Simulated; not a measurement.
# SiC (P6_3mc): Sc_Si, q = +1

How does the lattice of SiC (P6_3mc) respond to Sc_Si at charge +1, and which states lie at the filling edge? The model is a cell of 108 host atoms with 1 Si taken out and 1 Sc put in.

Main program and level: unnamed code; plane-wave PAW DFT, r2SCAN; relaxation and single points of a defect supercell at fixed charge in a uniform background.

Most raw output is cut from this account.

## Step 1: Set-up

The cell holds 108 atoms: 53 Si, 54 C and 1 Sc. Its edges and angles: a = 9.236 Å, b = 9.236 Å, c = 15.108 Å, α = 90.0°, β = 90.0°, γ = 120.0°. It derives from SiC (space group P6_3mc). Nearest the centre at fractional (0.667, 0.667, 0.500): Sc101 at 0.00 Å, C71 at 1.89 Å, C107 at 1.89 Å, C59 at 1.89 Å, C104 at 1.89 Å, Si77 at 3.08 Å, Si53 at 3.08 Å, Si5 at 3.08 Å. The cell carries charge +1.

The host's dielectric constants go in as inputs: (7.09, 7.09, 7.35) for the electrons alone, (10.43, 10.43, 10.95) with the ions, computed on the host (DFPT, PBEsol, on the r2SCAN cell), and a cell off the functional's own equilibrium shifts the ionic part.

The cell's shortest repeat is 9.2 Å.

## Step 2: Geometry, r2SCAN

Each atom starts 0.05 Å or so off its site in a random direction: a symmetric start keeps its symmetry, and would miss off-centre moves and Jahn–Teller distortions. Forces are taken at one point at (¼, ¼, ¼). The cell holds 1 electron fewer than the neutral one, with a uniform background that keeps it neutral on the whole.

Contents of qp1.relax/input.yaml:

```yaml
crystal:
  lattice:
    - [3.07866498, 0.0, 0.0]
    - [-1.53933249, 2.66620208, 0.0]
    - [0.0, 0.0, 15.1078644]
  atoms:
    - { symbol: Si, position: [0.33333333, 0.66666667, 0.8329854] }
    - { symbol: Si, position: [0.66666667, 0.33333333, 0.3329854] }
    - { symbol: Si, position: [0.66666667, 0.33333333, 0.66650102] }
    - { symbol: Si, position: [0.33333333, 0.66666667, 0.16650102] }
    - { symbol: Si, position: [0.0, 0.0, 0.49972248] }
    - { symbol: Si, position: [0.0, 0.0, 0.99972248] }
    - { symbol: C, position: [0.0, 0.0, 0.87436694] }
    - { symbol: C, position: [0.0, 0.0, 0.37436694] }
    - { symbol: C, position: [0.33333333, 0.66666667, 0.70799668] }
    - { symbol: C, position: [0.66666667, 0.33333333, 0.20799668] }
    - { symbol: C, position: [0.66666667, 0.33333333, 0.54152848] }
    - { symbol: C, position: [0.33333333, 0.66666667, 0.04152848] }
  supercell: [3, 3, 1]
  defects: [{ substitution: { at: 100, symbol: Sc } }]
total_charge: 1
basis:
  ecutwfc: 500
  xc_grid: 2
hamiltonian:
  xc: r2scan
  pseudopotentials: { kind: paw, paw: { folder: soft_1 } }
kpoints:
  mp_grid: { grid: [1, 1, 1], shift: [0.25, 0.25, 0.25] }
scf:
  occupations: { method: fixed }
  max_iter: 60
output:
  forces: true
  charged_corrections:
    epsilon: [7.09, 7.09, 7.35]
    static_epsilon: [10.43, 10.43, 10.95]
relax:
  f_tol: 0.02
  max_steps: 80
  random_displacement: { amplitude: 0.05, seed: 6260 }
checkpoint:
  write: "../qp1.relax.run"
  compress: false
  write_wavefunctions: true
  write_every: 100000
```

Run with:

```bash
> dft run input.yaml --threads 4 --pin off --max-ram 15073MiB --backend cpu --events-out ev --progress --plain --runs-dir out
```

The job ended after 1.9 min (4 threads of Arm Neoverse V1, shared host; peak memory 2.7 GiB).

Residual by cycle:

cycle, log10 residual and a bar from the least value:
```
        1        2.5 ##############################
        6        0.6 #############
       12       -0.4 ####
       17       -0.7 #
       22        0.4 ###########
       28       -0.7 #
       33       -0.8 
       39       -0.8 
       44        0.4 ###########
       49       -0.7 #
       55        0.4 ###########
       60       -0.7 #
```

After 60 cycles the residual stands at 0.21, against 0.16 at cycle 31 and a least value of 0.15. The cap of 60 cycles in the input ended the loop.

The program's message: “Error: did not converge after 60 iterations: dr2 = 2.10e-1 (threshold 1.00e-5), under the density mixer `msr1`, which `scf.mixing.algorithm: auto` chose by the deck's other keys (type `scf.mixing.algo …”

## Step 3: Relaxation

The mend: a small smearing, so that levels that cross can share an electron.

qp1.relax_smeared/input.yaml, as its differences from qp1.relax/input.yaml of step 2:

```diff
@@ -30,3 +30,3 @@
 scf:
-  occupations: { method: fixed }
+  occupations: { method: fermi_dirac, width: 0.01 }
   max_iter: 60
@@ -42,3 +42,3 @@
 checkpoint:
-  write: "../qp1.relax.run"
+  write: "../qp1.relax_smeared.run"
   compress: false
```

It took 6.2 min on 4 threads; peak memory 3.1 GiB.

Step by step:

| step | energy less that of the first step (eV) | largest force component (eV/Å) |
| --- | --- | --- |
| 1 | 0.0000 | 7.9454 |
| 2 | -5.5351 | 2.7739 |
| 3 | -6.8573 | 0.2728 |
| 4 | -6.8851 | 0.2034 |
| 5 | -6.9086 | 0.2689 |
| 6 | -6.9183 | 0.0966 |
| 7 | -6.9220 | 0.0309 |
| 8 | -6.9226 | 0.0243 |
| 9 | -6.9229 | 0.0135 |

The atoms that moved most (Å, from the sites as typed, ahead of the random displacement, the mean shift of all atoms taken out):

| atom | dx | dy | dz | length |
| --- | --- | --- | --- | --- |
| C71 | -0.293 | 0.158 | 0.136 | 0.360 |
| C104 | 0.017 | -0.009 | -0.255 | 0.256 |
| C107 | 0.146 | 0.079 | 0.068 | 0.180 |
| Sc101 | -0.114 | 0.108 | -0.066 | 0.170 |
| C59 | -0.002 | -0.099 | 0.048 | 0.110 |
| Si63 | -0.030 | 0.011 | 0.074 | 0.080 |
| Si77 | -0.033 | 0.065 | -0.003 | 0.072 |
| Si65 | -0.064 | -0.020 | -0.009 | 0.068 |

The largest force component ends at 0.0135 eV/Å, within the tolerance of 0.02 eV/Å. The energy fell by 6.92 eV, counted from the randomly displaced start.

Neighbours of Sc101 at the end:

| atom | distance (Å) |
| --- | --- |
| C104 | 2.091 |
| C59 | 2.123 |
| C71 | 2.128 |
| C107 | 2.137 |
| Si62 | 2.990 |
| Si77 | 3.001 |
| Si65 | 3.032 |
| Si5 | 3.072 |
| Si98 | 3.117 |
| Si53 | 3.119 |

## Step 4: Single point

The relaxed structure is kept and the sampling changed to a 2×2×2 shifted mesh. This run also reports how far each state near the gap is spread.

The sampling is now a 2×2×2 shifted mesh.

Contents of qp1.point/input.yaml:

```yaml
crystal:
  checkpoint: "../qp1.relax_smeared.run"
  host: checkpoint
total_charge: 1
basis:
  ecutwfc: 500
  xc_grid: 2
hamiltonian:
  xc: r2scan
  pseudopotentials: { kind: paw, paw: { folder: soft_1 } }
kpoints:
  mp_grid: { grid: [2, 2, 2], shift: [0.5, 0.5, 0.5] }
scf:
  occupations: { method: fermi_dirac, width: 0.01 }
  max_iter: 60
output:
  forces: true
  eigenvalues: true
  charged_corrections:
    epsilon: [7.09, 7.09, 7.35]
    static_epsilon: [10.43, 10.43, 10.95]
    defect_position: [0.666667, 0.666667, 0.499722]
  eigenstates: { localisation: true }
  populations: true
  band_densities: [{ bands: [v1, v1] }, { bands: [c1, c1] }]
  write_density: true
  write_potential: true
  volumetric_format: npy
checkpoint:
  read: "../qp1.relax_smeared.run"
  write: "../qp1.point.run"
  compress: false
  write_wavefunctions: false
  write_every: 100000
```

Wall time 4.1 min (4 threads); peak memory 8.1 GiB; 16 min of CPU time.

Under r2SCAN at a 2×2×2 shifted mesh the largest force component on this structure is 0.22 eV/Å, so it isn't at rest in these settings.

From eigenstates.tsv, first k-point; energies on the run's zero. The participation number counts the atoms that a state is spread over, of 108; bands count from 0.

| spin | band | energy (eV) | occupation | participation | largest share on | share |
| --- | --- | --- | --- | --- | --- | --- |
| both | 213 | 8.866 | 2.00 | 69.7 | C107 | 0.04 |
| both | 214 | 8.950 | 2.00 | 63.1 | C104 | 0.04 |
| both | 215 | 8.997 | 2.00 | 67.7 | C59 | 0.04 |
| both | 216 | 9.074 | 2.00 | 50.8 | C107 | 0.07 |
| both | 217 | 9.145 | 2.00 | 63.2 | C107 | 0.06 |
| both | 218 | 9.321 | 2.00 | 20.1 | C104 | 0.14 |
| both | 219 | 9.509 | 0.01 | 12.8 | C71 | 0.21 |
| both | 220 | 12.217 | 0.00 | 58.8 | Sc101 | 0.08 |
| both | 221 | 12.296 | 0.00 | 88.7 | Sc101 | 0.04 |
| both | 222 | 12.541 | 0.00 | 71.6 | Sc101 | 0.06 |
| both | 223 | 12.567 | 0.00 | 68.6 | Sc101 | 0.07 |

Valence electrons by atom (Löwdin), nearest atoms first, with the excess over far atoms of the same element, which can also hold differences between inequivalent host sites (the log counts sites from 0):

| atom | distance from the centre (Å) | electrons | excess |
| --- | --- | --- | --- |
| Sc101 | 0.17 | 10.006 | - |
| C59 | 1.99 | 4.983 | 0.014 |
| C107 | 2.07 | 4.959 | -0.010 |
| C104 | 2.15 | 4.949 | -0.021 |
| C71 | 2.25 | 4.876 | -0.094 |
| Si89 | 3.04 | 2.941 | 0.008 |
| Si29 | 3.06 | 2.941 | 0.008 |
| Si53 | 3.08 | 2.946 | 0.013 |

Valence density in the ac plane at fractional y = 0.667, through the centre, with atoms of Si and C and Sc within 0.45 Å of it. It is the smooth field of the valence electrons, not physical close to the nuclei.

Ten steps, logarithmic in the rise over the least value, from '_' (0.1 e/Å³) to '@' (6.3 e/Å³), each cell a mean:
```
------::::::------------::::::------------::::------
**++--::__..--==++++==--....::--++++++==::....::==++
##**++--::--==**####**==--::--++**##**++==::::==++**
****++==----++********==----==++******++==----==++**
------::::::------------::::::------------::::------
____..::--::..______..::----::..______..::----::..__
__..--==++==--..____::--==++==::..____::==++==--::__
__..--==++++--::__..::==++++==--..__..::==++++==::..
____::------::..____..::------..______..::----::..__
__....::::::::..__....::::::....______..::::::::....
::------====----::----------::--++++==::::----------
::--==========--::::--==------##@@@@%%++------====::
------::::::----------::::..--##@@@@%%++::..::------
++++--......--++++++==--..__..--++++==--..__..::==++
##**++--::--==**##****==--::--==******++--::::==++**
****++==----++********==----==++**##****==----==++**
------::::::------------::::--====++++==--::::------
____..::--::..________::::--::..........::----::..__
__..::==++==--..____..--======::______::--====--::__
__..--==++++--::____::==++++==--..__..::==++++==::..
____::------::..____..::------::______..------::..__
__..::::--::::..____..::::::::....__....::::::::....
::----======----::::----======----::------====------
::--==========--::::--==========--::::============::
```
Columns run along a (9.2 Å), rows up along c (15.1 Å). Atoms in or near the plane, at fractional coordinates: Si at (0.00, 0.50), Si at (0.00, 0.00), C at (0.00, 0.87), C at (0.00, 0.37), Si at (0.32, 0.50), Si at (0.33, 0.00), C at (0.33, 0.88), C at (0.33, 0.37), Sc at (0.66, 0.50), Si at (0.67, 0.00), C at (0.67, 0.87), C at (0.67, 0.36).

Electrostatic potential energy in the ac plane at fractional y = 0.667, through the centre, with atoms of Si and C and Sc within 0.45 Å of it. With pseudopotentials it is smooth inside the atoms' cores, unlike the true potential.

Values in eV, 13 rows by 16 columns, each cell a mean:
```
-11   1  11   9  -5 -11  -5   9  11   1 -11  -9   6  11   7  -9
-28   2   6   7  -7 -29  -8   7   7   2 -26 -20   7   6   7 -19
  9   9   4   6  10   8  10   6   4   9   9   9   8   3   8  10
 13  11   7   8  12  13  12   8   7  11  13  13  10   6   9  12
 11   9   3   5  10  11  10   5   4   9  11  11   7   2   6  11
  0   8  10  10   4  -1   6  11  10   6   0   4  10  11   9   2
-17  -7   9   5 -19 -15 -14   7   6 -17 -33 -24   4  10   1 -20
-13   6  11  10  -1 -15   0  10  10   6  -7  -1  10  11   9  -8
-13   4   2   3  -1 -14  -1   4   2   2 -21 -16   5   2   5  -8
 13  12   9   9  12  13  12   9   9  12  13  13  11   8  10  13
 12   9   2   4  10  12  10   4   2   9  12  11   7   1   7  11
 10  10   8   9  10  10  10   9   8  10  10  10  10   8  10  10
-12  -3   9   8  -9 -11  -9   7   9  -2 -12 -12   3   9   4 -13
```
Columns run along a (9.2 Å; values clipped at the 3rd and 97th percentile), rows up along c (15.1 Å). Atoms in or near the plane, at fractional coordinates: Si at (0.00, 0.50), Si at (0.00, 0.00), C at (0.00, 0.87), C at (0.00, 0.37), Si at (0.32, 0.50), Si at (0.33, 0.00), C at (0.33, 0.88), C at (0.33, 0.37), Sc at (0.66, 0.50), Si at (0.67, 0.00), C at (0.67, 0.87), C at (0.67, 0.36).

From the caveats of place-levels on the r2SCAN run of this state at a 2×2×2 shifted mesh, each cut to its opening words:

- charge +1: it parts from the run at its places by a charge that spreads by about 1.5 Å along one vector (1.4 Å or more is wide), by the spins about the atoms, where the [...]
- charge +1: the host's ions (past the first shell or, of a walk that freed a part, those that it held) aren't shown at rest: they stand up to 0.082 Å off their sites, 1.75 [...]
- charge +1: its sublattices stand up to 0.0213 Å off the host's, which by the two runs' forces adds about +0.01 eV to its energy against the host's, and moves the band [...]

## Step 5: Results

```
charge                                                                 : +1
total moment                                                           : none, the run has no spin polarisation
energy over the lowest state of this charge, uncorrected               : 0.16 eV
energy gained in the first finished relaxation of this state as set up : 6.92 eV, from the randomly displaced start
largest displacement from the ideal sites                              : 0.36 Å
neighbours of Sc101                                                    : C 2.09, C 2.12, C 2.13, C 2.14, Si 2.99, Si 3.00, Si 3.03 Å
move of Sc101 off its site                                             : 0.17 Å
states at the filling edge                                             : filled in part
```

**Reading.** At charge +1 the cell relaxes by 6.92 eV from its start (a figure that depends in part on that start) in its first finished relaxation; after the last one (r2SCAN) atoms stand up to 0.36 Å from the ideal sites. place-levels (r2SCAN) holds charge +1 at 2 μB (lowest) and 0 μB (0.12 eV over the lowest), and puts (+1/0) at -0.11 eV (with band filling) above the valence top, with a gap of 2.37 eV. Another run of this charge, with another spin or start, lies 0.16 eV lower under r2SCAN at a 2×2×2 shifted mesh, a margin that sampling or further relaxation can turn. The energy fell by 6.923 eV from the randomly displaced start; against the sites as typed, C71 ends farthest off, by 0.36 Å, once the mean shift is taken out. Under r2SCAN at a 2×2×2 shifted mesh, some levels at the filling edge are filled in part, under a smearing of 0.01 eV. Fixed occupations did not converge here, and a width of 0.01 eV did. Limits: r2SCAN makes the gap too small and tends to spread out bound carriers; force components of up to 0.22 eV/Å remain in a run at the final settings.

[Logs are printed without paths, hosts, clocks, repeated set-up lines and the standing remarks that a program may print on its own settings, such as how far it seeks lower states.]

[Hosts, paths, dates, database ids (printed as entryN), source tags and the programs' standing remarks are cut or masked in the printed files.]

[A defect's name tells the site on which it was built; relaxed atoms can leave that site.]

[For some hosts the program warned that the k-mesh of the response run may be too coarse for force constants and the static dielectric constant; such warnings are not shown here.]
